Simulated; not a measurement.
# Bands by layer and vacuum level of trilayer T-GeI2, part 2 of 4

Wanted: the bands by layer, the work function or ionisation potential, and valence spectra of trilayer T-GeI2. Spin–orbit coupling is left out of the bands unless a step names it.

DFT, PBEsol, plane-wave PAW, default files, scalar-relativistic.

So far: Set-up; Relaxation; Bands by layer.

### Step 3. Bands by layer (continued)

A(k,E), top over k along the path and E. Zero: valence-band maximum.

Values in eV⁻¹, 12 rows by 16 columns, each cell a mean:
```
0.38 0.35 0.21 0.11 0.09 0.12 0.20 0.15 0.10 0.16 0.48 0.73 0.78 0.63 0.30 0.37
1.38 1.32 1.32 1.23 0.84 0.21 0.10 0.12 0.53 1.13 1.23 1.16 1.13 1.27 1.42 1.37
0.38 0.48 0.65 0.86 1.29 1.89 1.71 1.87 1.59 0.96 0.75 0.75 0.75 0.64 0.46 0.39
0.03 0.04 0.04 0.05 0.08 0.15 0.44 0.26 0.11 0.07 0.05 0.05 0.05 0.04 0.04 0.03
0.04 0.04 0.06 0.07 0.11 0.13 0.11 0.12 0.12 0.07 0.04 0.04 0.03 0.03 0.04 0.04
0.48 0.55 0.59 0.61 0.63 0.67 0.67 0.70 0.68 0.66 0.46 0.25 0.21 0.38 0.55 0.48
0.74 0.70 0.65 0.90 1.26 1.75 2.43 2.14 1.35 0.94 1.09 1.26 1.27 1.05 0.68 0.75
0.60 0.65 1.00 0.94 1.22 1.04 0.41 0.64 1.27 1.32 1.11 1.10 1.08 0.76 0.64 0.60
1.03 1.07 0.99 1.06 0.44 0.09 0.06 0.07 0.24 0.64 0.59 0.49 0.52 0.88 1.11 1.02
0.79 0.66 0.41 0.10 0.03 0.02 0.02 0.02 0.03 0.08 0.40 0.57 0.57 0.58 0.67 0.79
0.04 0.03 0.03 0.02 0.01 0.02 0.02 0.02 0.02 0.02 0.02 0.04 0.06 0.05 0.04 0.04
0.01 0.01 0.01 0.01 0.02 0.11 0.16 0.14 0.05 0.01 0.01 0.01 0.01 0.01 0.01 0.01
```
Columns: k along the path (Å⁻¹) from 0 to 2.40; rows upwards: E (eV) from -6.75 to 4.93.

A(k,E), middle over k along the path and E. Zero: valence-band maximum.

Values in eV⁻¹, 12 rows by 16 columns, each cell a mean:
```
0.73 0.73 0.39 0.15 0.08 0.05 0.04 0.04 0.07 0.25 0.80 1.08 1.14 0.97 0.60 0.73
1.24 1.31 1.55 1.57 1.19 0.28 0.12 0.15 0.72 1.35 1.36 1.21 1.15 1.22 1.35 1.22
0.60 0.57 0.73 1.01 1.49 2.37 2.20 2.37 1.96 1.24 0.95 1.01 1.05 0.98 0.74 0.63
0.04 0.05 0.06 0.07 0.10 0.21 0.56 0.36 0.15 0.09 0.07 0.07 0.07 0.06 0.05 0.04
0.06 0.07 0.08 0.10 0.15 0.22 0.22 0.23 0.19 0.11 0.06 0.05 0.05 0.05 0.05 0.06
0.59 0.78 0.86 0.89 0.92 0.93 0.91 0.97 0.99 0.92 0.66 0.51 0.45 0.63 0.81 0.60
1.11 1.00 0.93 1.30 1.94 2.76 3.56 3.20 2.05 1.51 1.62 1.60 1.64 1.35 0.88 1.10
0.79 0.83 1.29 1.35 1.40 1.22 0.57 0.83 1.58 1.63 1.46 1.57 1.50 1.14 0.92 0.79
1.43 1.46 1.29 1.42 0.89 0.23 0.12 0.14 0.53 0.99 0.87 0.70 0.77 1.20 1.47 1.39
1.25 1.10 0.83 0.24 0.05 0.03 0.03 0.03 0.04 0.20 0.64 0.84 0.81 0.85 1.10 1.28
0.06 0.06 0.04 0.03 0.02 0.02 0.02 0.02 0.02 0.03 0.04 0.08 0.13 0.11 0.07 0.06
0.02 0.02 0.02 0.01 0.04 0.15 0.23 0.19 0.09 0.02 0.02 0.02 0.02 0.02 0.02 0.02
```
Columns: k along the path (Å⁻¹) from 0 to 2.40; rows upwards: E (eV) from -6.75 to 4.93.

Peaks of A(k,E) at the labelled points: for each region the eleven nearest the zero at most, each over 6 % of that point's highest, and the highest may be left out; weight and spread sum the levels within three half widths or 0.3 eV, so near peaks share levels. Peaks of the spectral function, the first 40 of 92 rows:

```
point  weight on  E (eV)  A (1/eV)  weight near the peak  rms spread of levels (eV)
    K      total   -3.93     10.47                     8                      0.194
    K      total   -3.71     12.03                     7                       0.15
    K      total   -2.33     6.891                     2                          0
    K      total   -1.85     7.106                     2                          0
    K      total   -1.43     7.064                     2                          0
    K      total   -0.99     3.942                     1                          0
    K      total   -0.63     3.831                     1                          0
    K      total   -0.27     3.609                     1                          0
    K      total    2.89     6.792                     2                          0
    K      total    3.39     7.764                     3                      0.085
    K      total    3.93      10.3                     3                      0.006
    K        top   -3.93     2.564                  1.69                      0.172
    K        top   -3.69     2.823                  1.65                      0.151
    K        top   -2.33     1.282                 0.363                          0
    K        top   -1.85     1.956                 0.576                          0
    K        top   -1.43     1.099                 0.294                          0
    K        top   -0.99     0.644                 0.152                          0
    K        top   -0.63     1.045                 0.295                          0
    K        top   -0.27     0.603                 0.156                          0
    K        top    2.89     1.428                 0.409                          0
    K        top    3.39     2.619                 0.911                      0.071
    K        top    3.93     2.395                   0.7                      0.006
    K     middle   -4.19     3.528                 1.074                       0.05
    K     middle   -3.71     3.446                 1.743                      0.129
    K     middle   -2.33     2.439                 0.736                          0
    K     middle   -1.85     0.532                 0.078                          0
    K     middle   -1.43     2.721                 0.811                          0
    K     middle   -0.99     1.576                 0.436                          0
    K     middle   -0.27     1.481                 0.445                          0
    K     middle    2.89      2.48                 0.757                          0
    K     middle    3.57     1.649                 0.471                       0.06
    K     middle    3.93      3.22                 0.935                      0.002
    K     middle    4.25     1.778                 0.461                          0
    Γ      total   -2.77     3.521                     1                          0
    Γ      total   -2.25     3.802                     1                          0
    Γ      total   -1.37     18.69                    11                      0.148
    Γ      total   -1.09     19.97                    11                      0.133
    Γ      total   -0.41     4.117                     1                          0
    Γ      total   -0.01     3.722                     1                          0
    Γ      total    1.97     6.471                     3                      0.099
```

The DOS has structure finer than the step of the table below, so its rows give means over 1 eV, whole bins alone (the curve runs from -26.2 to 5.98 eV). Peaks (eV: height): total -24.3: 133, -12.1: 20.0; I 5p -3.1: 7.99, -2.4: 8.70, -1.8: 13.6, -1.4: 12.1; I 5s -12.1: 18.8; Ge 4p -12.3: 1.43, -3.1: 2.46, 3.1: 8.71, 4.2: 2.73; Ge 4s -7.8: 8.09, -7.4: 4.14, -0.6: 1.56.

The DOS by E, zero at the valence-band maximum; means over each step; values in states/eV/cell:

```
E (eV)   total     I 5p     I 5s   Ge 4p    Ge 4s    Ge 3d
   -25    1.52   2.7e-4   1.4e-4  1.1e-5        0     1.52
   -24    28.5  0.00477  0.00245  2.1e-4   8.2e-6     28.5
   -23       0        0        0       0        0        0
   -22       0        0        0       0        0        0
   -21       0        0        0       0        0        0
   -20       0        0        0       0        0        0
   -19       0        0        0       0        0        0
   -18       0        0        0       0        0        0
   -17       0        0        0       0        0        0
   -16       0        0        0       0        0        0
   -15       0        0        0       0        0        0
   -14  0.0172   2.0e-4   0.0140  1.4e-4  0.00287        0
   -13    3.61   0.0752     2.96   0.244    0.328   1.6e-4
   -12    8.37   0.0420     7.69   0.536   0.0944  0.00251
   -11       0        0        0       0        0        0
   -10       0        0        0       0        0        0
    -9       0        0        0       0        0        0
    -8    3.53    0.812    0.171  4.5e-4     2.53        0
    -7    2.47    0.572    0.351  6.3e-4     1.54        0
    -6       0   2.3e-5   2.2e-5       0   5.8e-5        0
    -5   0.545    0.362  0.00683   0.173   4.7e-4        0
    -4    5.83     3.99   0.0886    1.69   0.0283   4.1e-4
    -3    8.08     5.92    0.113    1.91   0.0740   5.6e-4
    -2    10.3     9.01   0.0767    1.03    0.128  0.00226
    -1    8.37     7.44   0.0214   0.187    0.628  0.00177
     0    2.85     2.18  0.00581  0.0500    0.580        0
     1       0        0        0  1.4e-5        0        0
     2    1.32    0.222   0.0796   0.953  0.00213        0
     3    11.6     3.15    0.275    7.27  0.00995        0
     4    5.31     1.72   0.0976    2.87  0.00419        0
     5    3.77   0.0749  0.00224  0.0572  0.00281        0
```

Sums over each group's atoms; a table of it gives point samples, which can step over narrow peaks. Table of DOS of the group by E, zero at the valence-band maximum; 7 of 15 lines; values in states/eV:

```
E (eV)  other layers: I 5p  other layers: I 5s  layer 1: I 5p  layer 3: I 5p  layer 2: Ge 4s  other layers: Ge 4s  middle: Ge 4p
   -14                   0                   0              0              0               0                    0              0
   -12              0.0203                5.28        0.00347        0.00558          0.0234               0.0234          0.114
   -10                   0                   0              0              0               0                    0              0
    -8               0.631              0.0763          0.137          0.144           0.893                0.893         1.7e-4
    -6                   0                   0              0              0               0                    0              0
    -4                2.06              0.0529          0.559          0.589         0.00177              0.00177          0.422
    -2                7.08              0.0725           2.30           1.64          0.0540               0.0540          0.480
     0                1.19             0.00351          0.252          0.298           0.151                0.151        0.00775
     2              0.0573              0.0401         0.0130         0.0131          2.3e-4               2.3e-4          0.172
     4               0.821              0.0459          0.130          0.176          6.1e-4               6.1e-4          0.790
```

Simulated valence spectra by photon energy, shown to 13 eV, since a deeper line would dwarf them at some energies; the 100 % can be that line's tail at the edge; this run's widths, added to any smearing of the DOS itself: Gaussian 0.45 eV, Lorentzian 0.05 eV. The intensity by binding energy, zero at the valence-band maximum; values in % of the maximum within 13 eV:

```
binding energy (eV)  21.2 eV  150 eV  400 eV  1486.7 eV  5414.7 eV
                 -1    0.388   0.185   0.266      0.283      0.197
                  0     19.2    8.71    13.0       15.0       10.8
                  1     65.0    20.5    35.8       43.1       30.1
                  2     93.7    27.3    49.6       58.5       39.6
                  3     62.0    19.9    35.6       40.2       26.4
                  4     40.0    13.1    23.6       26.1       16.8
                  5     2.60   0.933    1.62       1.78       1.15
                  6    0.290   0.314   0.358      0.334      0.247
                  7     5.11    14.0    14.3       14.2       11.9
                  8     8.37    23.0    23.5       23.3       18.8
                  9    0.115   0.351   0.341      0.283      0.228
                 10   0.0586   0.311   0.291      0.223      0.193
                 11   0.0400   0.625   0.596      0.516      0.490
                 12        -    69.0    68.2       67.9       68.1
```

Maxima picked by a test of local sharpness, so broad peaks and shoulders can be missing; peaks within 0.45 eV of a curve's cut are left out. Valence peaks, by row:

```
photon energy (eV)  binding energy (eV)  height (% of the maximum within 13 eV)  main shell  its share (%)
              21.2                7.749                                   12.89        I 5p          99.76
              21.2                3.199                                   65.68        I 5p          88.97
              21.2                1.849                                     100        I 5p           96.6
               150                 24.3                                    5113       Ge 3d            100
               150                12.25                                     100        I 5s          95.95
               150                7.749                                   36.03       Ge 4s          83.68
               150                3.199                                   21.08        I 5p          68.97
               150                1.849                                   28.73        I 5p          85.47
               150               0.5489                                   19.98        I 5p          56.84
               400                 24.3                                    3758       Ge 3d            100
               400                12.25                                     100        I 5s          94.82
               400                7.749                                   36.63       Ge 4s          75.63
               400                3.199                                   37.72        I 5p          75.68
               400                1.849                                   52.47        I 5p          89.81
               400               0.5989                                   30.46        I 5p          74.05
              1487                 24.3                                   597.4       Ge 3d          99.98
              1487                12.25                                     100        I 5s          96.07
              1487                7.749                                   36.31       Ge 4s          71.16
              1487                3.199                                    42.6        I 5p          83.74
              1487                1.849                                    62.3        I 5p          93.39
              5415                 24.3                                   44.97       Ge 3d          99.83
              5415                12.25                                     100        I 5s          98.03
              5415                7.699                                   29.49       Ge 4s          71.74
              5415                3.149                                    27.9        I 5p           88.4
              5415                1.849                                    42.3        I 5p          94.74
```

From the valence-band maximum. Table of planar mean, electrostatic potential by z:

```
z (Å)  planar mean, electrostatic potential (eV)
    0                                       5.48
    2                                       5.48
    4                                       5.48
    6                                       5.10
    8                                      -1.69
   10                                      -2.23
   12                                       1.10
   14                                      -1.02
   16                                      -4.37
   18                                      -1.05
   20                                      0.888
   22                                      -2.34
   24                                      -1.61
   26                                       5.13
   28                                       5.48
   30                                       5.48
```

The intensity has structure finer than the step of the table below, so its rows give means over 2 eV, whole bins alone (the curve runs from -26.2 to 1.38 eV). Peaks (eV: height): Ge K-beta valence -12.3: 23.1, -3.2: 100.0; Ge K-beta valence, E along x -12.4: 22.5, -3.2: 100; Ge K-beta valence, E along y -12.4: 22.5, -3.2: 100; Ge K-beta valence, E along z -12.3: 24.7, -3.3: 99.9; Ge L3-N1 -7.6: 99.6, -0.5: 29.3.

Shapes are the site's partial DOS without matrix elements, which overweights lines from ligand s bands. The intensity by emission energy less the core level's binding energy, zero at the valence-band maximum; means over each step; values in % of the unpolarised maximum:

```
emission energy less the core level's binding energy (eV)  Ge K-beta valence  Ge K-beta valence, E along x  Ge K-beta valence, E along y  Ge K-beta valence, E along z  Ge L3-N1
                                                      -24              0.503                         0.503                         0.503                         0.503     0.121
                                                      -22              0.650                         0.649                         0.649                         0.652     0.159
                                                      -20              0.898                         0.897                         0.897                         0.900     0.221
                                                      -18               1.38                          1.38                          1.38                          1.37     0.337
                                                      -16               2.64                          2.67                          2.67                          2.59     0.637
                                                      -14               9.09                          9.37                          9.37                          8.54      3.81
                                                      -12               18.5                          17.9                          17.9                          19.7      6.15
                                                      -10               7.04                          6.81                          6.81                          7.50      5.37
                                                       -8               7.84                          7.70                          7.70                          8.12      60.2
                                                       -6               22.7                          22.0                          22.0                          23.9      16.3
                                                       -4               81.6                          80.6                          80.6                          83.5      4.11
                                                       -2               70.3                          71.8                          71.8                          67.3      9.51
                                                        0               20.1                          21.1                          21.1                          18.0      17.4
```

Window up to 6.0 eV. Shell moments, by row:

```
element  shell  occupied states an atom  centre of occupied part (eV)  rms width of occupied part (eV)  centre up to the window's top (eV)  rms width up to the window's top (eV)
      I     5s                    1.918                         -11.9                            1.875                              -11.33                                  3.402
      I     5p                    5.069                        -2.425                            1.738                              -1.586                                  2.596
     Ge     4s                    1.979                        -6.328                            3.401                              -6.296                                  3.442
     Ge     4p                    1.943                        -4.355                            3.287                              0.5938                                  4.082
     Ge     3d                       10                        -24.32                           0.3284                              -24.32                                 0.3325
```

Shapes are the site's partial DOS without matrix elements, which overweights lines from ligand s bands. Emission peaks, by row:

```
                        line  energy (eV)  height (%)
           Ge K-beta valence       -12.35       23.17
           Ge K-beta valence       -3.249         100
Ge K-beta valence, E along x       -12.45       22.52
Ge K-beta valence, E along x       -3.199         100
Ge K-beta valence, E along y       -12.45       22.52
Ge K-beta valence, E along y       -3.199         100
Ge K-beta valence, E along z        -12.3        24.7
Ge K-beta valence, E along z       -3.299       99.97
                    Ge L3-N1       -12.85       10.47
                    Ge L3-N1       -7.649         100
                    Ge L3-N1      -0.4989       29.36
```

Run time: 31 s on 4 threads of Arm Neoverse V1, shared host (SCF, states at listed k-points and DOS, PBEsol, GeI2, 9 atoms, k-mesh 6×6×1, cutoff 420 eV).

[end of part 2 of 4]

[Logs are printed without paths, hosts, clocks, repeated set-up lines and the standing remarks that a program may print on its own settings, such as how far it seeks lower states.]

[Hosts, paths, dates, database ids (printed as entryN), source tags and the programs' standing remarks are cut or masked in the printed files.]

[Maps of the electrostatic potential energy from the program leave out the sawtooth potential of an applied field or a dipole correction, so their vacuum need not be flat; work functions include it.]
